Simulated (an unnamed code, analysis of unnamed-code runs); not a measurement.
# V_Bi in monolayer Bi: energy, spin and levels

We look for the structure, spin, formation energy and gap states of neutral V_Bi in monolayer Bi. Model: a cell of 18 host atoms with 1 Bi taken out.

Program: the unnamed code. Level of theory: plane-wave PAW DFT, PBE; supercells relaxed in a periodic cell with vacuum, the primitive cell and the final single points with the Coulomb interaction cut along the normal. Results are calculated unless marked as measured.

The database entry behind the starting cell lists a temperature near 78 K, so it need not match the best structure at ambient conditions.

## (1) Starting point

The cell holds 17 atoms: 17 Bi. Cell: a = 13.028 Å, b = 13.028 Å, c = 30.000 Å, α = 90.0°, β = 90.0°, γ = 120.0°. It derives from Bi (Bi monolayer (from R-3m)), repeated 3×3×1. Vacuum lies along c. Nearest the centre at fractional (0.556, 0.444, 0.471): Bi7 at 3.04 Å, Bi12 at 3.04 Å, Bi14 at 3.04 Å, Bi4 at 4.34 Å, Bi11 at 4.34 Å, Bi8 at 4.34 Å, Bi2 at 4.34 Å, Bi17 at 4.34 Å.

Structure file:

```xyz
17
Lattice="13.0282 0.0000 0.0000 -6.5141 11.2828 0.0000 0.0000 0.0000 30.0000" Properties=species:S:1:pos:R:3
Bi   -2.1714    3.7609   15.8621
Bi    2.1714    1.2536   14.1379
Bi   -4.3427    7.5219   15.8621
Bi    0.0000    5.0146   14.1379
Bi   -6.5141   11.2828   15.8621
Bi   -2.1714    8.7755   14.1379
Bi    2.1714    3.7609   15.8621
Bi    6.5141    1.2536   14.1379
Bi    0.0000    7.5219   15.8621
Bi   -2.1714   11.2828   15.8621
Bi    2.1714    8.7755   14.1379
Bi    6.5141    3.7609   15.8621
Bi   10.8569    1.2536   14.1379
Bi    4.3427    7.5219   15.8621
Bi    8.6855    5.0146   14.1379
Bi    2.1714   11.2828   15.8621
Bi    6.5141    8.7755   14.1379
```

The cell's shortest repeat is 13.0 Å.

## (2) The perfect sheet

One layer is cut from the bulk crystal and relaxed, atoms and in-plane cell, with the Coulomb interaction cut along the normal so that the layer doesn't feel its images.

cell/input.yaml

```yaml
crystal:
  lattice:
    - [4.535, 0.0, 0.0]
    - [-2.2675, 3.927425, 0.0]
    - [0.0, 0.0, 25.590952]
  atoms:
    - { symbol: Bi, position: [0.0, 1.0, 0.5310843] }
    - { symbol: Bi, position: [0.6666667, 0.3333333, 0.4689157] }
  periodic: [true, true, false]
basis:
  ecutwfc: 420
  xc_grid: 2
hamiltonian:
  xc: pbe
kpoints:
  mp_grid: { grid: [8, 8, 1] }
scf:
  occupations: { method: fermi_dirac, width: 0.02 }
  max_iter: 60
relax:
  f_tol: 0.005
  max_steps: 60
  cell: {}
output:
  forces: true
checkpoint:
  write: "../cell.run"
  compress: false
  write_wavefunctions: false
  write_every: 100000
```

Command:

```console
dft run input.yaml --threads 4 --pin off --max-ram 9420MiB --backend cpu --events-out ev --progress --plain --runs-dir out
```

Numbers of over 12 decimals in the logs are rounded to 6 here.

Output:

```text
[... repeated set-up lines and file paths are left out, and long positions are rounded to six places ...]
Warning: crystal.periodic: the lattice vector that does not repeat stood 0.000° off the slab's normal, 25.591 Å along it as the deck builds it. [...]
crystal.periodic: the lattice vector that does not repeat stood 0.000° off the slab's normal, 25.591 Å along it as the deck builds it. [...]
Engine: dft, aarch64-unknown-linux-gnu
Pseudopotentials: kind: paw
Pseudopotential: Bi, paw, valence charge 15, recommended cutoff 420 eV (normal), Bi.paw
Functional definition: PBE
  parameter kappa = 0.804
  parameter beta = 0.066725
  exchange = pbe_x(kappa = kappa, mu = beta*pi^2/3)
  correlation = pbe_c(beta = beta)
Crystal: 2 atoms, lattice volume = 480.571 Å³
Basis set: ecut = 420 eV, 9373 PW (Γ), exchange–correlation on 64×64×384 points (8 copies of the dense FFT grid, shifted against one another)
Bands: 19, of which v1, the nominal top of the filled ones, is band 15 counted from 1 (14 counted from 0)
Symmetry: 12 space group operations
Space group: P-3m1 (ITA 164), of the structure as read, at distance tolerance 7.8e-5 Å
k-points: 10 of 64
Non-local potential: Bi, projectors of the file, l = 0: 2, l = 1: 2, l = 2: 2, l = 3: 2
PAW form: soft (Blöchl's): semilocal exchange-correlation on the pseudo side does not see the compensation charge
PAW one-centre angular grid: Bi, 590 points (default); XC on 64 Gauss nodes
Initial density: superposition of atomic densities (neutral atoms: chi_scale 0, normalization atom), corrected by the library's trained network
Initial wavefunctions: pseudopotential atomic-orbital guess
Functional: x = pbe(κ = 0.804, μ = 0.219515), c = pbe(β = 0.066725)
SCF iter   1: F=—  HF=-24792.809574 eV  |F-HF|=—  |Δ(HF+E_count)|=         —  Δρ=5.00e-4  dr2=3.00e-3  ethr=1.77e-3  ⟨swp⟩=12.9  Hψ=1477  notcnv=0
preconditioner: auto → Resta (q_TF=auto, 1.718 Å⁻¹)  ε∞=1.5  [insulator: Δε(μ)=0.432 eV  Ē_g=7.581 eV  σ=0.020 eV  W_gap=1.00  n_scr=44 (ndim 8)  ℏωp=5.2 eV  f_vac=0.780  D(μ)=0.00/eV (n_scr^D=0)  ε∞_Penn≈1.5  vacuum switching on, ρ_ref=4.2e-3 e/Å³]
SCF iter   2: F=—  HF=-24792.810957 eV  |F-HF|=—  |Δ(HF+E_count)|=   1.38e-3  Δρ=2.68e-4  dr2=4.33e-4  ethr=9.99e-6  ⟨swp⟩=5.1  Hψ=630  notcnv=0
SCF iter   3: F=—  HF=-24792.812191 eV  |F-HF|=—  |Δ(HF+E_count)|=   1.23e-3  Δρ=1.11e-4  dr2=8.96e-5  ethr=1.44e-6  ⟨swp⟩=3.9  Hψ=347  notcnv=0
SCF iter   4: F=—  HF=-24792.812606 eV  |F-HF|=—  |Δ(HF+E_count)|=   4.15e-4  Δρ=1.73e-5  dr2=1.26e-6  ethr=2.99e-7  ⟨swp⟩=3.6  Hψ=325  notcnv=0
iter 5 did not close the SCF: its close was put off for the readings that it lacked (scf_convergence_deferred on its scf_iter line)
[...]
relax step   2: F+E_penalty+E_count = -24792.81026001 eV  Δ(F+E_penalty+E_count) = +2.352e-3 eV  max|allowed force component| = 8.702e-1 eV/Å  Δτ_max = 0.1145 Å  P = -1.231 N/m  Ω = 459.299 Å³  energy of the carried Pulay correction = +5.725e-4 eV  fix = [c, alpha, beta]  (6 SCF iters, dr2 threshold 2.00e-7 eV, rejected (line search))
[...]
relax step   5: F+E_penalty+E_count = -24792.88227153 eV  Δ(F+E_penalty+E_count) = -3.983e-3 eV  max|allowed force component| = 5.103e-3 eV/Å  Δτ_max = 0.0025 Å  P = -0.067 N/m  Ω = 442.552 Å³  energy of the carried Pulay correction = +1.042e-3 eV  fix = [c, alpha, beta]  reactions: c -0.000 N/m  (4 SCF iters, dr2 threshold 2.00e-7 eV, accepted)
[...]
relax step   7: F+E_penalty+E_count = -24792.88133998 eV  Δ(F+E_penalty+E_count) = +1.120e-3 eV  max|allowed force component| = 1.670e-3 eV/Å  Δτ_max = 0.0000 Å  P = +0.002 N/m  Ω = 440.689 Å³  fix = [c, alpha, beta]  reactions: c +0.000 N/m  stress off target by 1.74e-3 N/m on what of the cell is left free  SCF on the basis re-selected at this cell (its energy is not comparable with the rows above)  (6 SCF iters)
basis re-selected at this cell: Δ(F+E_penalty+E_count) = +1.120e-3 eV, ΔP = -0.001 N/m vs the last step (what re-selecting the basis moved, of the pressure what is left beyond the Pulay correction that the steps carried, after the strain that the cell walked [...]
SCF converged after 6 iterations
Free energy (F): -24792.881340 eV
Harris-Foulkes:  -24792.881340 eV  (|F-HF|=5.46e-11)
Internal energy: -24792.881340 eV  (E = F + TS)
E sigma→0 (E₀):  -24792.881340 eV
Entropy (-TS):   -0.000000 eV (-0.000 meV/atom)
Fermi energy:    -3.879997 eV
--- Per-component energies (eV) ---
  E_band       = -624.220226
  E_kinetic    = 604.088990
  E_local      = -31108.324410  (includes V_loc(G=0)·N_el)
  E_nonlocal   = 1118.361785
  E_hartree    = 14810.254428
  E_xc         = -301.060061
  E_vxc        = -286.448071  (∫ρ·V_xc dr)
  E_paw        = -21326.632270  (= ΣΔE_a)
  E_vpaw       = -572.406513  (= ΣTr[D̂ρ^β])
  E_aug_tail   = -0.000874  (compensation charges beyond the density's cutoff)
  E_ewald      = 11410.431071
  E_smearing   = -0.000000  (= −TS)
  E_closure    = 0.000000  (closes the sum)
  Σ components = -24792.881340   (vs F -24792.881340, Δ=0.00e0)
--- Forces (eV/Å), atoms counted from 1 ---
  atom   1  Bi     0.00000000     0.00000000     0.00166976
  atom   2  Bi     0.00000000    -0.00000000    -0.00166976
  max |Σ_I F_I| component: 2.17e-19 eV/Å
--- 2D stress c σ (N/m, compression-positive) ---
        0.001743      -0.000000       0.000000
       -0.000000       0.001743       0.000000
        0.000000       0.000000       0.000000
  P = ½ c Tr σ = 0.0017 N/m
--- Relaxed structure (6 steps of the walk, 5 accepted, 1 SCFs on fresh bases) ---
  F+E_penalty+E_count = -24792.88133998 eV   max|allowed force component| = 1.670e-3 eV/Å   (the final SCF, on the basis selected at the relaxed cell)
  cell:  # Å, volume = 440.6891 Å³
    - [4.342747, 0.0, 0]
    - [-2.171373, 3.760929, 0]
    - [0, 0, 26.981907]
  atoms:
    - { symbol: Bi, position: [0, 1.0, 0.506177] }
    - { symbol: Bi, position: [0.666667, 0.333333, 0.442272] }
```

Wall time 11 s (4 threads of Arm Neoverse V1, shared host); peak memory 0.71 GiB.

The in-plane vectors went from 4.535 and 4.535 Å, as in the bulk, to 4.343 and 4.343 Å; the layer is 1.72 Å thick between its outer atoms.

## (3) Does the sheet stay flat and symmetric?

The defect-free supercell is relaxed from atoms displaced by 0.08 Å at random. A buckling or a charge-density wave of the sheet itself would otherwise be counted to the defect.

pristine.relax/input.yaml

```yaml
crystal:
  lattice:
    - [13.0282398651, 0.0, 0.0]
    - [-6.5141199326, 11.2827866898, 0.0]
    - [0.0, 0.0, 14.0]
  atoms:
    - { symbol: Bi, position: [0.0, 0.3333333333, 0.5615810392] }
    - { symbol: Bi, position: [0.2222222222, 0.1111111111, 0.4384189608] }
    - { symbol: Bi, position: [0.0, 0.6666666667, 0.5615810392] }
    - { symbol: Bi, position: [0.2222222222, 0.4444444444, 0.4384189608] }
[... 8 atom lines left out ...]
    - { symbol: Bi, position: [0.6666666667, 0.3333333333, 0.5615810392] }
    - { symbol: Bi, position: [0.8888888889, 0.1111111111, 0.4384189608] }
    - { symbol: Bi, position: [0.6666666667, 0.6666666667, 0.5615810392] }
    - { symbol: Bi, position: [0.8888888889, 0.4444444444, 0.4384189608] }
    - { symbol: Bi, position: [0.6666666667, 1.0, 0.5615810392] }
    - { symbol: Bi, position: [0.8888888889, 0.7777777778, 0.4384189608] }
basis:
  ecutwfc: 420
  xc_grid: 2
hamiltonian:
  xc: pbe
kpoints:
  mp_grid: { grid: [2, 2, 1] }
scf:
  occupations: { method: fermi_dirac, width: 0.01 }
  max_iter: 60
output:
  forces: true
relax:
  f_tol: 0.015
  max_steps: 100
  random_displacement: { amplitude: 0.08, seed: 1172 }
```

Output:

```text
[...]
Crystal: 18 atoms, lattice volume = 2057.928 Å³
Basis set: ecut = 420 eV, 40187 PW (Γ), exchange–correlation on 180×180×192 points (8 copies of the dense FFT grid, shifted against one another)
Bands: 162, of which v1, the nominal top of the filled ones, is band 135 counted from 1 (134 counted from 0)
Symmetry: 1 space group operations
k-points: 4
[...]
SCF iter   1: F=—  HF=-223135.406441 eV  |F-HF|=—  |Δ(HF+E_count)|=         —  Δρ=7.39e-4  dr2=1.52e-2  ethr=1.77e-3  ⟨swp⟩=7.0  Hψ=2601  notcnv=0
[...]
SCF iter   7: F=-223135.447640 eV  HF=-223135.447639 eV  |F-HF|=7.80e-7  |Δ(HF+E_count)|=   3.10e-6  Δρ=6.15e-6  dr2=1.99e-6  ethr=2.08e-9  ⟨swp⟩=3.0  Hψ=2098  notcnv=0
SCF 1 converged in 7 iterations: F = -223135.447640 eV  dr2 = 1.99e-6
[...]
atom  16  Bi     0.00016660     0.00039598     0.01006115
  atom  17  Bi     0.00217352     0.00169756     0.00200670
  atom  18  Bi    -0.00233102     0.00366247     0.00226435
  max |Σ_I F_I| component: 4.30e-5 eV/Å
--- Relaxed structure (4 steps of the walk, 4 accepted, 0 SCFs on fresh bases) ---
  F+E_penalty+E_count = -223135.77148952 eV   max|allowed force component| = 1.006e-2 eV/Å
  atoms:
    - { symbol: Bi, position: [0.000393, 0.333043, 0.561663] }
    - { symbol: Bi, position: [0.222394, 0.110005, 0.440678] }
    - { symbol: Bi, position: [0.000581, 0.665423, 0.561285] }
    - { symbol: Bi, position: [0.222667, 0.443137, 0.438567] }
    - { symbol: Bi, position: [-0.000214, 0.999084, 0.563255] }
    - { symbol: Bi, position: [0.223109, 0.777525, 0.438545] }
    - { symbol: Bi, position: [0.334267, 0.333318, 0.562459] }
    - { symbol: Bi, position: [0.555594, 0.110391, 0.438620] }
[...]
- { symbol: Bi, position: [0.666987, 0.665898, 0.561572] }
    - { symbol: Bi, position: [0.889525, 0.443668, 0.437652] }
    - { symbol: Bi, position: [0.666782, 0.999108, 0.561365] }
    - { symbol: Bi, position: [0.889784, 0.777635, 0.439171] }
[key lines of the parts left out:]
SCF converged after 5 iterations
Free energy (F): -223135.771490 eV
Fermi energy:    0.355288 eV
```

The job ended after 66 s (4 threads; peak memory 5.6 GiB).

A first try of the k-points missed the dense mesh's energy by 168 meV an atom, so the mesh was refined. At a 2×2×1 Γ-centred mesh the symmetric supercell lies within 9 meV an atom of the primitive cell's dense mesh.

It returns to the energy of the symmetric cell, so the symmetric sheet is kept as the host.

## (4) Band edges against the vacuum level

With the interaction cut along the normal, the potential far from the sheet is the zero of energy, so band edges and defect states of different cells share one scale, as long as a cell has no dipole along the normal.

host/input.yaml

```yaml
crystal:
  lattice:
    - [4.3427466217, 0.0, 0.0]
    - [-2.1713733109, 3.7609288966, 0.0]
    - [0.0, 0.0, 30.0]
  atoms:
    - { symbol: Bi, position: [0.0, 1.0, 0.5287378183] }
    - { symbol: Bi, position: [0.6666666667, 0.3333333333, 0.4712621817] }
  periodic: [true, true, false]
basis:
  ecutwfc: 420
  xc_grid: 2
hamiltonian:
  xc: pbe
kpoints:
  mp_grid: { grid: [6, 6, 1] }
  band_path: { path: [VBM, CBM], npoints: 1 }
scf:
  occupations: { method: fixed }
  max_iter: 60
output:
  forces: true
  eigenvalues: true
  write_potential: true
  volumetric_format: npy
```

Output:

```text
[...]
Crystal: 2 atoms, lattice volume = 489.983 Å³
Basis set: ecut = 420 eV, 9671 PW (Γ), exchange–correlation on 60×60×432 points (8 copies of the dense FFT grid, shifted against one another)
Bands: 19, of which v1, the nominal top of the filled ones, is band 15 counted from 1 (14 counted from 0)
Symmetry: 12 space group operations
[...]
k-points: 7 of 36
[...]
SCF iter   1: F=—  HF=-24792.859944 eV  |F-HF|=—  |Δ(HF+E_count)|=         —  Δρ=4.78e-4  dr2=1.50e-3  ethr=1.77e-3  ⟨swp⟩=7.9  Hψ=718  notcnv=0  defer=11
[...]
SCF iter   6: F=-24792.863454 eV  HF=-24792.863454 eV  |F-HF|=3.72e-8  |Δ(HF+E_count)|=   1.53e-7  Δρ=9.37e-7  dr2=3.36e-9  ethr=3.33e-10  ⟨swp⟩=30.6  Hψ=1848  notcnv=0
SCF 1 converged in 6 iterations: F = -24792.863454 eV  dr2 = 3.36e-9
[...]
NSCF: frozen V_eff on 7 k-points
[...]
SCF converged after 6 iterations
Free energy (F): -24792.863454 eV
[...]
Internal energy: -24792.863454 eV  (E = F + TS)
E sigma→0 (E₀):  -24792.863454 eV
Fermi energy:    -4.159660 eV
[...]
--- Forces (eV/Å), atoms counted from 1 ---
  atom   1  Bi     0.00000000    -0.00000000    -0.01225194
  atom   2  Bi    -0.00000000     0.00000000     0.01225194
  max |Σ_I F_I| component: 2.31e-18 eV/Å
--- Band table (eV; the first three rows and the last of 7) ---
[...]
[... further k-points left out ...]
```

Elapsed: 3.6 s, on 4 threads; peak memory 0.68 GiB; 13 s of CPU time.

The band edges were searched for over the zone, on the density of this mesh. The valence top lies 4.16 eV and the conduction bottom 3.59 eV below the vacuum level: a gap of 0.57 eV.

[end of part 1 of 3]

[Logs are printed without paths, hosts, clocks, repeated set-up lines and the standing remarks that a program may print on its own settings, such as how far it seeks lower states.]

[Hosts, paths, dates, database ids (printed as entryN), source tags and the programs' standing remarks are cut or masked in the printed files.]

[Maps of the electrostatic potential energy from the unnamed code leave out the sawtooth potential of an applied field or a dipole correction, so their vacuum need not be flat.]
